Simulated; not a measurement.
# Charge state +1 of Ta_Si in SiO2 (P3_121), part 2 of 2

Aim: the structure, spin and electronic states of Ta_Si in SiO2 (P3_121) with charge +1. The model is a cell of 72 host atoms with 1 Si taken out and 1 Ta put in.

Plane-wave PAW DFT, r2SCAN; relaxation and single points of a defect supercell at fixed charge in a uniform background.

So far: The structure; Relaxing the atoms, r2SCAN.

## (3) Single point on the relaxed structure

Level of this step: plane-wave PAW DFT, r2SCAN; single point of a charged defect supercell on the structure relaxed with r2SCAN; PAW set soft_1.

Defect states can disperse in a cell of this size, so the energy is taken again at a 2×2×2 shifted mesh, on the relaxed structure. This run also reports how far each state near the gap is spread.

The sampling is now a 2×2×2 shifted mesh.

Input file qp1.point/input.yaml:

```yaml
crystal:
  checkpoint: "../qp1.relax.run"
  host: checkpoint
total_charge: 1
basis:
  ecutwfc: 500
  xc_grid: 2
hamiltonian:
  xc: r2scan
  pseudopotentials: { kind: paw, paw: { folder: soft_1 } }
kpoints:
  mp_grid: { grid: [2, 2, 2], shift: [0.5, 0.5, 0.5] }
scf:
  occupations: { method: fermi_dirac, width: 0.01 }
  max_iter: 100
output:
  forces: true
  eigenvalues: true
  charged_corrections:
    epsilon: [2.49, 2.49, 2.52]
    static_epsilon: [4.64, 4.64, 4.86]
    defect_position: [0.265514, 0.265514, 0.5]
  eigenstates: { localisation: true }
  populations: true
  band_densities: [{ bands: [v1, v1] }, { bands: [c1, c1] }]
  write_density: true
  write_potential: true
  volumetric_format: npy
  elf: true
checkpoint:
  read: "../qp1.relax.run"
  write: "../qp1.point.run"
  compress: false
  write_wavefunctions: false
  write_every: 100000
```

Launch:

```console
dft run input.yaml --threads 4 --pin off --max-ram 15073MiB --backend cpu --events-out ev --progress --plain --runs-dir out
```

Numbers of over 12 decimals in the logs are rounded to 6 here.

Log:

```text
[...]
crystal.checkpoint: the structure is that of <dir>, a `relax` run, at its step 6: its result, under r2scan at a charge of 1 e; 72 atoms read, 0 with a starting moment; crystal.structure_sha256 for this input is
[...]
Crystal: 72 atoms, lattice volume = 908.797 Å³
Basis set: ecut = 500 eV, 23025 PW (Γ), exchange–correlation on 144×144×160 points (8 copies of the dense FFT grid, shifted against one another)
Bands: 268, of which v1, the nominal top of the filled ones, is band 196 counted from 1 (195 counted from 0)
Symmetry: 1 space group operations
[...]
k-points: 4 of 8 (time reversal used)
[...]
Stability of the state it starts from, as read at its close in the unpolarized treatment: not read negative (Ritz values of 1 − χ₀K, real part plus size of imaginary part, from 0.94 to 1.3, by its mixing steps under no symmetry)
[...]
SCF iter   4: F=-52033.013501 eV  HF=-52033.013501 eV  |F-HF|=4.31e-9  |Δ(HF+E_count)|=   5.51e-8  Δρ=2.15e-6  dr2=4.09e-8  dr2_τ=3.75e-9  ethr=2.55e-11  ⟨swp⟩=11.2  Hψ=8470  notcnv=0
SCF 1 converged in 4 iterations: F = -52033.013501 eV  dr2 = 4.09e-8
[...]
SCF converged after 4 iterations
Free energy (F): -52033.013501 eV
[...]
Internal energy: -52033.013501 eV  (E = F + TS)
E sigma→0 (E₀):  -52033.013501 eV
Fermi energy:    4.998539 eV
[...]
--- Forces (eV/Å), atoms counted from 1 ---
  atom   1  Si     0.00062883    -0.00063666    -0.00355900
  atom   2  Si    -0.01555681    -0.00030207    -0.00709779
  [... 1 atom left out ...]
  atom   4  O      0.01276314    -0.00664488     0.01622647
  [... 4 atoms left out ...]
  atom   9  O     -0.00111422     0.00516008     0.00261594
  atom  10  Ta    -0.00718363    -0.00955202     0.00088052
  [... 1 atom left out ...]
  atom  12  Si     0.00754965    -0.01071651     0.00815055
  [... 1 atom left out ...]
  atom  14  O      0.00582326     0.00080578    -0.00059406
  [... 1 atom left out ...]
  atom  16  O     -0.01037474     0.00694477    -0.01505269
  [... 13 atoms left out ...]
  atom  30  Si    -0.00419157    -0.00446849     0.00248305
  [... 7 atoms left out ...]
  atom  38  Si    -0.00017028    -0.00724039    -0.00430014
  [... 6 atoms left out ...]
  atom  45  O      0.00300881    -0.00142051     0.00099642
  [... 27 atoms left out ...]
  max |Σ_I F_I| component: 9.36e-4 eV/Å
[...]
F Makov-Payne    = n/a  (the rows are of the electrons' constant alone; dft place-levels tells what screens the charge)
[...]
--- Band table (eV) ---
[...]
[... further k-points left out ...]
--- Löwdin populations: 72 sites ---
  site symbol       q [e]
     0     Si      2.1922
     1     Si      2.2089
  [... 1 atom left out ...]
     3      O      6.6568
  [... 4 atoms left out ...]
     8      O      6.6570
     9     Ta     11.0949
  [... 1 atom left out ...]
    11     Si      2.2089
  [... 1 atom left out ...]
    13      O      6.6569
  [... 1 atom left out ...]
    15      O      6.6569
  [... 13 atoms left out ...]
    29     Si      2.2097
  [... 7 atoms left out ...]
    37     Si      2.2097
  [... 6 atoms left out ...]
    44      O      6.7896
  [... 27 atoms left out ...]
  spilling = 0.013061 (of n_electrons = 392.000000)
--- Band densities, each state counted as filled ---
  window                                       electrons  max residual (eV)  cut levels
  bands: [v1, v1]                               2.000000             3.4e-9           0
  bands: [c1, c1]                               2.000000             5.8e-5           0
```

Wall time 1.8 min (4 threads of Arm Neoverse V1, shared host); peak memory 5.5 GiB; 7 min of CPU time.

Under r2SCAN at a 2×2×2 shifted mesh the largest force component on this structure is 0.02 eV/Å.

From eigenstates.tsv, first k-point; energies on the run's zero. The participation number counts the atoms that a state is spread over, of 72; bands count from 0.

```csv
spin,band,energy (eV),occupation,participation,largest share on,share
both,190,2.135,2.00,34.1,O72,0.06
both,191,2.190,2.00,29.8,O23,0.08
both,192,2.218,2.00,30.2,O41,0.08
both,193,2.246,2.00,28.9,O53,0.06
both,194,2.270,2.00,34.7,O63,0.07
both,195,2.293,2.00,22.4,O67,0.10
both,196,7.699,0.00,2.6,Ta10,0.59
both,197,7.718,0.00,2.6,Ta10,0.60
both,198,8.895,0.00,3.3,Ta10,0.52
both,199,9.202,0.00,3.4,Ta10,0.51
both,200,9.295,0.00,3.5,Ta10,0.50
```

Under r2SCAN at the first k-point of a 2×2×2 shifted mesh, the highest filled state is spread over 22 of 72 atoms, and the lowest empty one, 5.41 eV above it, is spread over 3 of 72 atoms.

Valence electrons by atom (Löwdin), nearest atoms first, with the excess over far atoms of the same element, which can also hold differences between inequivalent host sites (the log counts sites from 0):

```csv
atom,distance from the centre (Å),electrons,excess
Ta10,0.12,11.095,-
O4,1.77,6.657,-0.129
O16,1.77,6.657,-0.129
O9,1.90,6.657,-0.129
O14,1.90,6.657,-0.129
Si2,3.20,2.209,0.015
Si12,3.20,2.209,0.015
Si38,3.30,2.210,0.016
```

Smooth density of the highest filled band in the ac plane at fractional y = 0.266, through the centre, with atoms of Si and O and Ta within 0.45 Å of it.

Ten steps, logarithmic in the rise over the least value, from '0' (0.000 Å⁻³) to '9' (0.053 Å⁻³), each cell a mean:
```
2001211001367520022210013785
1013431002466410357742036884
0012453101343101479962014542
0001343100111001357752001111
0000121000000000123321000000
0000000000000012100000000000
1110000000000023210000000001
1110000000000122210000000001
0000000000000000000000110000
0000000000000000000000121000
0000000000000000000000110000
0000000000001000000000000221
1000000000013200000000002553
0000110000013200002210002452
0000110000000000024531001110
0000000000000000013421000000
0000000000000000001100000000
1210000000000001110000000000
2321000000000134310000000000
2210000000000234310001100000
0000000110000122100011110000
0000000000000000000001110000
0000000000001000000000000011
1000000000134310000000001343
```
Columns run along a (9.8 Å), rows up along c (10.8 Å). Atoms in or near the plane, at fractional coordinates: Si at (0.27, 0.00), Si at (0.99, 0.32), O at (0.46, 0.43), Ta at (0.28, 0.50), Si at (0.00, 0.83), O at (0.43, 0.94), Si at (0.77, 0.00), Si at (0.52, 0.32), O at (0.94, 0.44), Si at (0.77, 0.50), Si at (0.50, 0.83), O at (0.93, 0.94).

Smooth density of the lowest empty band in the ac plane at fractional y = 0.266, through the centre, with atoms of Si and O and Ta within 0.45 Å of it.

Values in units of 1e-1 Å⁻³, 13 rows by 16 columns, each cell a mean:
```
0.0 0.0 0.0 0.0 0.0 0.0 0.0 0.0 0.0 0.0 0.0 0.0 0.0 0.0 0.0 0.0
0.0 0.0 0.0 0.0 0.0 0.0 0.0 0.0 0.0 0.0 0.0 0.0 0.0 0.0 0.0 0.0
0.0 0.0 0.0 0.0 0.0 0.0 0.0 0.0 0.0 0.0 0.0 0.0 0.0 0.0 0.0 0.0
0.0 0.0 0.0 0.0 0.0 0.0 0.0 0.0 0.0 0.0 0.0 0.0 0.0 0.0 0.0 0.0
0.0 0.0 0.0 0.3 0.5 0.1 0.0 0.0 0.0 0.0 0.0 0.0 0.0 0.0 0.0 0.0
0.0 0.0 0.1 2.3 5.0 0.7 0.2 0.0 0.0 0.0 0.0 0.0 0.0 0.0 0.0 0.0
0.0 0.0 0.5 1.6 2.8 1.8 0.3 0.3 0.1 0.0 0.0 0.0 0.0 0.0 0.0 0.0
0.0 0.1 0.1 0.4 5.3 2.7 0.2 0.4 0.1 0.0 0.0 0.0 0.0 0.0 0.0 0.0
0.0 0.0 0.2 0.1 0.2 0.2 0.1 0.3 0.1 0.0 0.0 0.0 0.0 0.0 0.0 0.0
0.0 0.0 0.1 0.0 0.0 0.0 0.0 0.0 0.0 0.0 0.0 0.0 0.0 0.0 0.0 0.0
0.0 0.0 0.0 0.0 0.0 0.0 0.0 0.0 0.0 0.0 0.0 0.0 0.0 0.0 0.0 0.0
0.0 0.0 0.0 0.0 0.0 0.0 0.0 0.0 0.0 0.0 0.0 0.0 0.0 0.0 0.0 0.0
0.0 0.0 0.0 0.0 0.0 0.0 0.0 0.0 0.0 0.0 0.0 0.0 0.0 0.0 0.0 0.0
```
Columns run along a (9.8 Å), rows up along c (10.8 Å). Atoms in or near the plane, at fractional coordinates: Si at (0.27, 0.00), Si at (0.99, 0.32), O at (0.46, 0.43), Ta at (0.28, 0.50), Si at (0.00, 0.83), O at (0.43, 0.94), Si at (0.77, 0.00), Si at (0.52, 0.32), O at (0.94, 0.44), Si at (0.77, 0.50), Si at (0.50, 0.83), O at (0.93, 0.94).

Electrostatic potential energy in the ac plane at fractional y = 0.266, through the centre, with atoms of Si and O and Ta within 0.45 Å of it. With pseudopotentials it is smooth inside the atoms' cores, unlike the true potential.

Ten even steps from '_' (-33 eV) to '@' (10 eV), each cell a mean:
```
@@@@@@@@%%==..::..::--....++@@@@@@@@%%==..::....::____==
####%%##==--==--==**--____--####%%##======----**--____::
..::++++....**%%%%%%##++--::..::++++....**%%%%%%##==--::
::....**++**%%@@@@@@@@%%==__::..::**++**%%@@@@@@@@%%++__
..__::##@@@@@@@@@@@@@@%%++....__--##@@@@@@@@@@@@@@%%++..
====**%%@@@@@@@@@@@@@@%%##++====##%%@@@@@@@@@@@@@@@@%%**
%%%%%%@@@@@@@@@@@@@@@@@@@@%%####%%@@@@@@@@@@@@@@@@@@@@%%
@@@@@@@@@@@@@@@@@@@@@@@@@@@@@@@@@@@@@@@@@@@@@@@@@@@@@@@@
@@@@@@@@@@@@%%%%%%%%@@@@@@@@@@@@@@@@@@@@@@@@@@@@@@@@@@@@
@@@@@@@@%%##**++++**%%%%@@@@@@@@@@@@@@%%%%####%%@@@@@@@@
@@@@@@%%##==..____::++%%@@@@@@@@@@@@%%**--....==##@@@@@@
@@@@@@%%**::________==##%%@@@@@@@@@@%%==__==--__++####@@
@@@@@@%%##--________==--::--%%@@@@@@%%++..::::..--....++
##%%%%%%**++--....==**..____**%%%%%%##**++----**--____::
::==**++::--**####%%%%**--------++##==--**%%%%%%%%++----
..__--**==++%%@@@@@@@@%%##::__..__++****%%@@@@@@@@##--__
::__--##%%@@@@@@@@@@@@%%##::__..__++%%@@@@@@@@@@%%##--__
::==##%%@@@@@@@@@@@@@@@@%%**--::==##%%@@@@@@@@@@@@%%**--
##%%%%@@@@@@@@@@@@@@@@@@@@%%####%%@@@@@@@@@@@@@@@@@@%%%%
@@@@@@@@@@@@@@@@@@@@@@@@@@@@@@@@@@@@@@@@@@@@@@@@@@@@@@@@
@@@@@@@@@@@@@@@@@@@@@@@@@@@@@@@@@@@@@@@@@@@@@@@@@@@@@@@@
@@@@@@@@@@%%######%%@@@@@@@@@@@@@@@@@@%%%%####%%@@@@@@@@
@@@@@@@@%%**::....==##@@@@@@@@@@@@@@%%**--....==##@@@@@@
@@@@@@@@%%==..==--..**##%%@@@@@@@@@@%%==..==--..**##%%@@
```
Columns run along a (9.8 Å; values clipped at the 3rd and 97th percentile), rows up along c (10.8 Å). Atoms in or near the plane, at fractional coordinates: Si at (0.27, 0.00), Si at (0.99, 0.32), O at (0.46, 0.43), Ta at (0.28, 0.50), Si at (0.00, 0.83), O at (0.43, 0.94), Si at (0.77, 0.00), Si at (0.52, 0.32), O at (0.94, 0.44), Si at (0.77, 0.50), Si at (0.50, 0.83), O at (0.93, 0.94).

## (4) Outcome

| Item | Value |
| --- | --- |
| charge | +1 |
| total moment | none, the run has no spin polarisation |
| energy gained in the first finished relaxation of this state as set up | 10.38 eV, from the randomly displaced start |
| largest displacement from the ideal sites | 0.30 Å |
| neighbours of Ta10 | O 1.83, O 1.83, O 1.84, O 1.84, Si 3.26, Si 3.26, Si 3.26, Si 3.26 Å |
| move of Ta10 off its site | 0.12 Å |
| highest filled state at the first k-point | spread over 22 of 72 atoms |
| lowest empty state at the first k-point | 5.41 eV above it, spread over 3 of 72 atoms |

**Reading.** At charge +1 the cell relaxes by 10.38 eV from its start (a figure that depends in part on that start) in its first finished relaxation; after the last one (r2SCAN) atoms stand up to 0.30 Å from the ideal sites; at the first k-point the highest filled state is spread over 22 of 72 atoms and the lowest empty one lies 5.41 eV above it. The energy fell by 10.383 eV from the randomly displaced start; against the sites as typed, O9 ends farthest off, by 0.30 Å, once the mean shift is taken out. What this leaves open: r2SCAN makes the gap too small and tends to spread out bound carriers; spin–orbit coupling, which can matter with heavy atoms, is left out.

[Logs are printed without paths, hosts, clocks, repeated set-up lines and the standing remarks that a program may print on its own settings, such as how far it seeks lower states.]

[Hosts, paths, dates, database ids (printed as entryN), source tags and the programs' standing remarks are cut or masked in the printed files.]

[A defect's name tells the site on which it was built; relaxed atoms can leave that site.]

[For some hosts the program warned that the k-mesh of the response run may be too coarse for force constants and the static dielectric constant; such warnings are not shown here.]
